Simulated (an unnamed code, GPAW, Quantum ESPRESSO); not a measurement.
# BaAg2As2: valence-band photoemission, part 2 of 8

Wanted: projected DOS of BaAg2As2, weighted into photoemission and X-ray emission spectra, at several levels of theory.

unnamed code, Quantum ESPRESSO 7.5 and GPAW 26.7.0; DFT, PBE, plane-wave PAW, default files, scalar-relativistic (the session's first sound run).

So far: Set-up; Self-consistent run, DOS and bands.

### Step 2. Self-consistent run, DOS and bands (continued)

The intensity has structure finer than the step of the table below, so its rows give means over 1 eV, whole bins alone (the curve runs from -29.5 to 1.38 eV). Peaks (eV: height): Ag L-beta2 -5.0: 100.0; As K-beta valence -2.3: 100.0; As K-beta valence, E along x -2.2: 125; As K-beta valence, E along y -2.2: 125; As K-beta valence, E along z -5.5: 70.8.

Shapes are the site's partial DOS without matrix elements, which overweights lines from ligand s bands. Intensity against emission energy less the core level's binding energy, zero at the Fermi level; means over each step; values in % of the unpolarised maximum:

```
emission energy less the core level's binding energy (eV)  Ag L-beta2  As K-beta valence  As K-beta valence, E along x  As K-beta valence, E along y  As K-beta valence, E along z  As L3-N1
                                                      -29       0.314              0.824                         0.952                         0.952                         0.568     0.172
                                                      -28       0.345               1.13                          1.32                          1.32                         0.740     0.212
                                                      -27       0.372              0.866                         0.989                         0.989                         0.620     0.214
                                                      -26       0.403              0.675                         0.742                         0.742                         0.539     0.237
                                                      -25       0.442              0.641                         0.688                         0.688                         0.545     0.271
                                                      -24       0.489              0.666                         0.705                         0.705                         0.587     0.315
                                                      -23       0.545              0.720                         0.754                         0.754                         0.651     0.372
                                                      -22       0.611              0.797                         0.827                         0.827                         0.735     0.446
                                                      -21       0.691              0.897                         0.922                         0.922                         0.844     0.546
                                                      -20       0.787               1.03                          1.04                          1.04                         0.986     0.685
                                                      -19       0.906               1.19                          1.20                          1.20                          1.18     0.889
                                                      -18        1.06               1.43                          1.41                          1.41                          1.45      1.21
                                                      -17        1.25               1.77                          1.72                          1.72                          1.86      1.75
                                                      -16        1.50               2.35                          2.22                          2.22                          2.59      2.87
                                                      -15        1.87               3.53                          3.23                          3.23                          4.14      6.29
                                                      -14        2.40               5.79                          5.23                          5.23                          6.90      20.5
                                                      -13        3.11               6.80                          5.95                          5.95                          8.50      28.6
                                                      -12        4.12               7.08                          5.12                          5.12                          11.0      73.3
                                                      -11        5.58               8.76                          5.39                          5.39                          15.5      67.1
                                                      -10        7.56               10.4                          6.72                          6.72                          17.6      70.8
                                                       -9        10.7               11.2                          9.42                          9.42                          14.8      16.0
                                                       -8        17.7               16.4                          15.1                          15.1                          18.9      6.03
                                                       -7        34.8               31.2                          28.6                          28.6                          36.3      3.72
                                                       -6        70.5               59.3                          56.9                          56.9                          64.1      4.04
                                                       -5        96.7               71.9                          74.1                          74.1                          67.5      6.99
                                                       -4        70.2               73.4                          80.2                          80.2                          59.8      8.78
                                                       -3        39.3               90.1                           109                           109                          52.8      9.54
                                                       -2        23.7               96.1                           121                           121                          46.3      7.51
                                                       -1        14.5               71.6                          91.1                          91.1                          32.3      5.15
                                                        0        8.96               41.2                          52.0                          52.0                          18.8      2.73
```

Shapes are the site's partial DOS without matrix elements, which overweights lines from ligand s bands. Emission peaks, by row:

```
                        line  energy (eV)  height (%)
                  Ag L-beta2           -5         100
           As K-beta valence        -5.15       72.82
           As K-beta valence         -2.3         100
As K-beta valence, E along x        -5.05       74.94
As K-beta valence, E along x        -2.25       125.3
As K-beta valence, E along y        -5.05       74.94
As K-beta valence, E along y        -2.25       125.3
As K-beta valence, E along z        -10.3       18.65
As K-beta valence, E along z        -5.55       70.82
                    As L3-N1       -13.65       26.64
                    As L3-N1       -11.85       87.03
                    As L3-N1       -10.35         100
                    As L3-N1        -3.25       9.959
```

Valence density in the ac plane of the conventional cell at fractional y = 0.000, with atoms of Ba and Ag and As within 0.2 Å of it. It is the smooth field of the valence electrons, not physical close to the nuclei.

Ten steps, logarithmic in the rise over the least value, from '_' (0 e/Å³) to '@' (27 e/Å³), each cell a mean:
```
::----::____________..------
----::..______________..----
....____________________....
__________..::::::..________
________::==****++--..______
______..--**%%@@##++::______
........--**%%%%##==........
==--::....--==++==::....::==
@@##--................::++%%
@@##--..____________..::++%%
++--::..______________..::==
::....________________....::
::::..________________....::
##++::..____________....--**
@@##--....__________..::++@@
%%**--......::::::....::==##
--::....::==****++--....::::
______..--**%%@@##++::..____
______..--**%%%%##==..______
________..--==++==::..______
____________......__________
::::..________________....::
------..____________..::----
..----::____________..----::
```
Columns run along a (4.6 Å), rows up along c (10.9 Å), edges of the conventional cell, whose origin can differ from the input's. Atoms in or near the plane, at fractional coordinates: Ba at (0.00, 0.00), Ag at (0.50, 0.25), Ag at (0.50, 0.75), As at (0.00, 0.62), As at (0.00, 0.38).

Electrostatic potential energy in the ac plane of the conventional cell at fractional y = 0.000, with atoms of Ba and Ag and As within 0.2 Å of it. With pseudopotentials it is smooth inside the atoms' cores, unlike the true potential.

Ten even steps from '_' (-29 eV) to '@' (15 eV), each cell a mean:
```
____::**%%@@@@@@@@@@##==____
::--++##@@@@@@@@@@@@%%**==::
####%%@@@@@@@@@@@@@@@@%%%%##
@@@@@@@@@@%%####%%@@@@@@@@@@
@@@@@@@@%%==::::--**@@@@@@@@
@@@@@@@@**::______--%%@@@@@@
%%%%@@@@**::____..==%%@@@@%%
**++##%%%%**====++##@@%%****
@@%%++%%@@@@@@%%@@@@@@****@@
@@%%++%%@@@@@@@@@@@@@@****@@
**++##@@@@@@@@@@@@@@@@%%****
##%%@@@@@@@@@@@@@@@@@@@@%%##
**##%%@@@@@@@@@@@@@@@@@@##**
%%****%%@@@@@@@@@@@@@@##++##
@@@@++%%@@@@@@@@@@@@@@**##@@
@@##++%%@@%%####%%@@@@##++%%
****%%@@##==::::--**%%%%##**
@@@@@@@@**::______--%%@@@@@@
@@@@@@@@**::____..==%%@@@@@@
@@@@@@@@%%**====++##@@@@@@@@
%%@@@@@@@@@@%%%%@@@@@@@@@@%%
++**##%%@@@@@@@@@@@@@@%%**++
__..==##%%@@@@@@@@@@%%++::..
____..++%%@@@@@@@@@@##--____
```
Columns run along a (4.6 Å; values clipped at the 3rd and 97th percentile), rows up along c (10.9 Å), edges of the conventional cell, whose origin can differ from the input's. Atoms in or near the plane, at fractional coordinates: Ba at (0.00, 0.00), Ag at (0.50, 0.25), Ag at (0.50, 0.75), As at (0.00, 0.62), As at (0.00, 0.38).

ELF in the ac plane of the conventional cell at fractional y = 0.000, with atoms of Ba and Ag and As within 0.2 Å of it. It is the smooth field of the valence electrons, not physical close to the nuclei.

Ten even steps from '_' (0.03) to '@' (0.86), each cell a mean:
```
..**@@%%::__________++@@%%--
@@@@%%==..____..____::##@@@@
**++--..__..........__..==**
______..::::::::::::..______
____..::::==++**++--::..____
........--**%%@@##==::......
====--::::++##%%**==::--====
++****==::--====--::--++**++
::==####==::::::::--**##**--
::==####**--....::==####**::
++******==::____..--++****++
****++==::________..--++****
******++--..______::==++****
--++####++::......==**##**==
::--####++::....::==####++::
--++##**--::::::::::==##**==
++**++--::==++**++::::==**++
------..--**%%@@##==::::----
......::--++##%%**==::......
______..::--======--::..____
::..____..::::::::....__....
%%%%++..__........____--##%%
##@@@@**..__________--%%@@##
__==@@@@--________..**@@##..
```
Columns run along a (4.6 Å), rows up along c (10.9 Å), edges of the conventional cell, whose origin can differ from the input's. Atoms in or near the plane, at fractional coordinates: Ba at (0.00, 0.00), Ag at (0.50, 0.25), Ag at (0.50, 0.75), As at (0.00, 0.62), As at (0.00, 0.38).

The spectra weight each projected shell by its atomic cross section (Dirac–Hartree–Slater) and angular factor, for unpolarised light with the analyser at 54.7° from the beam. Broadening, on top of any smearing of the DOS itself: a Gaussian of 0.15 eV and a Lorentzian of 0.1 eV plus 0 times the binding energy (full widths), Fermi edge at 20 K. Curves are cut 10 eV under the photon energy, above any shell that the free atom's threshold puts out of reach, or at the lower edge of the window: 11.2 eV at 21.2 eV, 29.6 eV at 100 eV, 29.6 eV at 1486.7 eV and 29.6 eV at 9251.7 eV. A star in tables and legends marks shells that hold the states left over by the projection (1.6 % of the filled ones), a stand-in for orbitals that the files don't project on. Dipole terms alone, which is rough above 3 keV; no background, satellites or final-state effects.

How the area divides among the shells (%):

```
shell  21.2 eV  100 eV  1486.7 eV  9251.7 eV
Ba 5s      0.0     6.6        4.6       19.6
Ba 5p      0.0    14.2       12.9       31.7
Ag 5s      0.0     1.2        0.7        2.6
Ag 4d     78.3    57.6       69.0       22.5
As 4s      0.0    10.8        5.4       16.3
As 4p     21.5     9.4        7.1        6.6
```

Cross sections used, in Mb an electron:

```
shell  21.2 eV  100 eV  1486.7 eV  9251.7 eV
Ba 5s        -   0.064     0.0014     4.4e-5
Ba 5p        -   0.047     0.0014     2.4e-5
Ag 5s    0.011   0.015     2.7e-4     7.7e-6
Ag 4d      1.9   0.054     0.0021     4.9e-6
As 4s   0.0061   0.057     9.1e-4     2.0e-5
As 4p      1.3   0.021     5.2e-4     3.5e-6
```

At the Fermi level the DOS is 1.77 states/eV a cell.

### Step 3. With spin–orbit coupling

This step: DFT, PBE, plane-wave PAW, default files, with spin-orbit coupling (unnamed code).

Spin–orbit coupling splits and shifts levels of heavy atoms, so the bands are solved again with spinors.

input.yaml

```yaml
crystal:
  lattice:
    - [-2.30125, 2.30125, 5.4336]
    - [2.30125, -2.30125, 5.4336]
    - [2.30125, 2.30125, -5.4336]
  atoms:
    - { symbol: Ba, position: [0.0, 0.0, 0.0] }
    - { symbol: Ag, position: [0.25, 0.75, 0.5] }
    - { symbol: Ag, position: [0.75, 0.25, 0.5] }
    - { symbol: As, position: [0.6158, 0.6158, 0.0] }
    - { symbol: As, position: [0.3842, 0.3842, 0.0] }
kpoints:
  mp_grid: { grid: [10, 10, 10] }
  band_path:
    path:
      - [[0.0, 0.0, 0.0], [0.0, 0.0, 0.5], [0.25, 0.25, 0.25], [0.0, 0.5, 0.0], [0.0, 0.0, 0.0], [0.5, 0.5, -0.5], [0.294843, 0.705157, -0.294843]]
      - [[-0.294843, 0.294843, 0.294843], [0.0, 0.0, 0.0]]
      - [[0.0, 0.0, 0.5], [-0.089686, 0.089686, 0.5]]
      - [[0.5, 0.5, -0.089686], [0.5, 0.5, -0.5]]
    npoints: 10
scf:
  occupations: { method: fermi_dirac, width: 0.05 }
  n_extra_bands: 28
hamiltonian:
  xc: pbe
  pseudopotentials: { kind: paw_fr }
output:
  forces: true
  stress: true
  dos:
    projected: true
    de: 0.05
    e_range: [-30, 12]
    nscf_kmesh: { grid: [18, 18, 18] }
    method: { smearing: { sigma: 0.08, scheme: gaussian } }
  fatbands: true
magnetization:
  noncollinear: true
  spin_orbit: true
```

Started as:

```bash
$ dft run input.yaml --threads 4 --pin off --max-ram 8192MiB --backend cpu --events-out ev --progress --plain --runs-dir out
```

Numbers of over 12 decimals in the logs are rounded to 6 here.

The program printed:

```text
[...]
non-collinear run that drives no moment, with spin-orbit: no starting moment large enough to seed its density (crystal.atoms[].spin), no starting occupations that ask for one, no magnetisation constraint and no magnetic field, so the semilocal B_xc is pinned to zero
Crystal: 5 atoms, lattice volume = 115.100 Å³
Basis set: ecut = 420 eV, 2259 PW (Γ), exchange–correlation on 90×90×90 points (8 copies of the dense FFT grid, shifted against one another)
Bands: 106, of which v1, the nominal top of the filled ones, is band 78 counted from 1 (77 counted from 0)
Symmetry: 16 space group operations + 16 with time reversal
[...]
k-points: 102 of 1000
Projection manifold: j_resolved (fully-relativistic pseudo-atomic orbitals)
[...]
SCF iter   1: F=—  HF=-30858.297937 eV  |F-HF|=—  |Δ(HF+E_count)|=         —  Δρ=7.66e-2  dr2=1.43e1  dr2_m=0.00e0 (ungated)  ethr=3.10e-3  |M|=0.00e0 ∫|m|=0.00e0 μB  |m|>n=0.0e0 m-floor=0.0e0 τ_xc=0.0e0  β_m=0.30  ⟨swp⟩=8.7  Hψ=28246  notcnv=0  defer=1252
[...]
spin=Noncollinear: Kerker preconditioning applied to the charge; magnetization (m_x, m_y, m_z) channels mix plain (no charge-response kernel on spin).
SCF iter   2: F=—  HF=-30856.466760 eV  |F-HF|=—  |Δ(HF+E_count)|=    1.83e0  Δρ=3.84e-2  dr2=5.04e0  dr2_m=0.00e0 (ungated)  ethr=3.10e-3  |M|=0.00e0 ∫|m|=0.00e0 μB  |m|>n=0.0e0 m-floor=0.0e0 τ_xc=0.0e0  β_m=0.44  ⟨swp⟩=2.6  Hψ=8245  notcnv=0  defer=1826
[...]
SCF iter  10: F=-30855.093292 eV  HF=-30855.093292 eV  |F-HF|=1.16e-8  |Δ(HF+E_count)|=   1.93e-8  Δρ=4.03e-6  dr2=4.82e-8  dr2_m=0.00e0 (ungated)  ethr=1.28e-10  |M|=0.00e0 ∫|m|=0.00e0 μB  |m|>n=0.0e0 m-floor=0.0e0 τ_xc=0.0e0  ⟨swp⟩=13.3  Hψ=32209  notcnv=0
SCF 1 converged in 10 iterations: F = -30855.093292 eV  dr2 = 4.82e-8
[...]
NSCF: frozen V_eff on 94 k-points
[...]
SCF converged after 10 iterations
Magnetization: |M| = 0.0000 μB,  M = (+0.0000, +0.0000, +0.0000) μB
Absolute magnetization: 0.0000 μB (∫|m|)
  site 0: m = (+0.0000, +0.0000, +0.0000) μB, |m| = 0.0000 μB  (R = 1.44 Å)
  site 1: m = (+0.0000, +0.0000, +0.0000) μB, |m| = 0.0000 μB  (R = 1.12 Å)
  site 2: m = (+0.0000, +0.0000, +0.0000) μB, |m| = 0.0000 μB  (R = 1.12 Å)
  site 3: m = (+0.0000, +0.0000, +0.0000) μB, |m| = 0.0000 μB  (R = 1.04 Å)
  site 4: m = (+0.0000, +0.0000, +0.0000) μB, |m| = 0.0000 μB  (R = 1.04 Å)
Free energy (F): -30855.093292 eV
[...]
Internal energy: -30855.078458 eV  (E = F + TS)
E sigma→0 (E₀):  -30855.085875 eV
Entropy (-TS):   -0.014834 eV (-2.967 meV/atom)
Fermi energy:    12.815544 eV
[...]
--- Forces (eV/Å), atoms counted from 1 ---
  atom   1  Ba    -0.00000000     0.00000000    -0.00000000
  atom   2  Ag     0.00000000     0.00000000     0.00000000
  atom   3  Ag     0.00000000    -0.00000000     0.00000000
  atom   4  As    -0.00000000     0.00000000     0.24012233
  atom   5  As     0.00000000    -0.00000000    -0.24012233
  max |Σ_I F_I| component: 2.78e-17 eV/Å
--- Stress (GPa, compression-positive) ---
        1.836553       0.000000       0.000000
        0.000000       1.836553      -0.000000
        0.000000      -0.000000       4.095545
  P = ⅓ Tr σ = 2.5896 GPa (25.896 kbar)
--- Band table (eV; the first three rows and the last of 102) ---
  k-point 0: bands = [... 74 lower, 11.7141, 11.7141, 11.8555, 11.8555, 12.7995, 12.7995, 14.0108, 14.0108, ... 24 higher]
  k-point 1: bands = [... 74 lower, 11.3164, 11.3164, 11.4349, 11.4349, 13.4379, 13.4379, 14.3673, 14.3673, ... 24 higher]
  k-point 2: bands = [... 74 lower, 10.8974, 10.8974, 10.9829, 10.9829, 14.5652, 14.5652, 14.6532, 14.6532, ... 24 higher]
  k-point 101: bands = [... 74 lower, 11.9007, 11.9007, 12.6744, 12.6744, 13.4138, 13.4138, 13.5474, 13.5474, ... 24 higher]
```

Wall time 3.1 min (4 threads of AMD EPYC 9B45 (Zen 5), shared host); peak memory 4.9 GiB.

Numbers from this step:

- free energy: -30855.0933 eV
- energy at zero smearing: -30855.0859 eV
- smearing term TS: 0.01483 eV
- pressure: 2.590 GPa
- share of occupied states in no projected shell: 0.0166 of the occupied states in the window
- DOS at the Fermi level: 1.903 states/eV/cell

The electronic bands at the labelled points (eV, zero at the Fermi level; # counts the bands kept):

```
     point    #31    #32    #33    #34    #35    #36   #37   #38
         Γ  -1.10  -1.10  -0.96  -0.96  -0.02  -0.02  1.20  1.20
   halfway  -2.04  -2.04  -1.88  -1.88   1.75   1.75  1.98  1.98
         X  -2.51  -2.51  -2.14  -2.14   0.31   0.31  2.59  2.59
   halfway  -2.47  -2.47  -2.21  -2.21   0.00   0.00  2.87  2.87
         P  -2.36  -2.36  -2.33  -2.33  -0.25  -0.25  3.63  3.63
   halfway  -1.89  -1.89  -1.85  -1.85   0.05   0.05  2.67  2.67
         N  -1.17  -1.17  -0.15  -0.15  -0.14  -0.14  1.43  1.43
   halfway  -1.76  -1.76  -0.99  -0.99   1.00   1.00  1.63  1.63
         Γ  -1.10  -1.10  -0.96  -0.96  -0.02  -0.02  1.20  1.20
   halfway  -0.29  -0.29  -0.21  -0.21  -0.07  -0.07  0.54  0.54
         M  -0.92  -0.92  -0.14  -0.14   0.60   0.60  0.73  0.73
   halfway  -1.40  -1.40   0.52   0.52   0.56   0.56  0.66  0.66
         S  -2.17  -2.17   0.12   0.12   1.00   1.00  1.43  1.43
jump to S0  -2.17  -2.17   0.12   0.12   1.00   1.00  1.43  1.43
   halfway  -1.68  -1.68  -1.31  -1.31   1.38   1.38  1.88  1.88
         Γ  -1.10  -1.10  -0.96  -0.96  -0.02  -0.02  1.20  1.20
 jump to X  -2.51  -2.51  -2.14  -2.14   0.31   0.31  2.59  2.59
   halfway  -2.56  -2.56  -2.09  -2.09   0.32   0.32  2.58  2.58
         R  -2.65  -2.65  -1.94  -1.94   0.35   0.35  2.58  2.58
 jump to G  -2.65  -2.65  -1.94  -1.94   0.35   0.35  2.58  2.58
   halfway  -1.71  -1.71  -0.51  -0.51   0.82   0.82  1.57  1.57
         M  -0.92  -0.92  -0.14  -0.14   0.60   0.60  0.73  0.73
```

Of the projections kept (Ba s, Ba p, Ag s, Ag d, As s, As p, not projected), the largest for each band there; the rest of the weight can lie on other orbitals:

```
point        #31        #32        #33        #34                 #35                 #36                 #37                 #38
    Γ  As p 0.78  As p 0.78  As p 0.80  As p 0.80  not projected 1.00  not projected 1.00           As s 0.34           As s 0.34
    X  As p 0.78  As p 0.78  As p 0.77  As p 0.77           As p 0.70           As p 0.70           Ag s 0.52           Ag s 0.52
    P  As p 0.74  As p 0.74  As p 0.78  As p 0.78           As p 0.49           As p 0.49           Ag s 0.40           Ag s 0.40
    N  As p 0.68  As p 0.68  As p 0.80  As p 0.80           Ag s 0.33           Ag s 0.33  not projected 0.53  not projected 0.53
    Γ  As p 0.78  As p 0.78  As p 0.80  As p 0.80  not projected 1.00  not projected 1.00           As s 0.34           As s 0.34
    M  Ag s 0.36  Ag s 0.36  Ag s 0.55  Ag s 0.55           As p 0.81           As p 0.81           As p 0.81           As p 0.81
```

The two runs compared:

```
                               quantity  this run  base run  difference
DOS at the Fermi level (states/eV/cell)    1.9034    1.7677       0.136
```

Of the bands kept, 4 cross the Fermi level on this path (spinor bands, one electron each).

(Continued in part 3 of 8.)

[Logs are printed without paths, hosts, clocks, repeated set-up lines and the standing remarks that a program may print on its own settings, such as how far it seeks lower states.]

[Hosts, paths, dates, database ids (printed as entryN), source tags and the programs' standing remarks are cut or masked in the printed files.]

[Maps of the electrostatic potential energy from the unnamed code leave out the sawtooth potential of an applied field or a dipole correction, so their vacuum need not be flat; work functions include it.]

[Peak lists hold at most the 14 tallest peaks of each spectrum; further lines can be left out.]
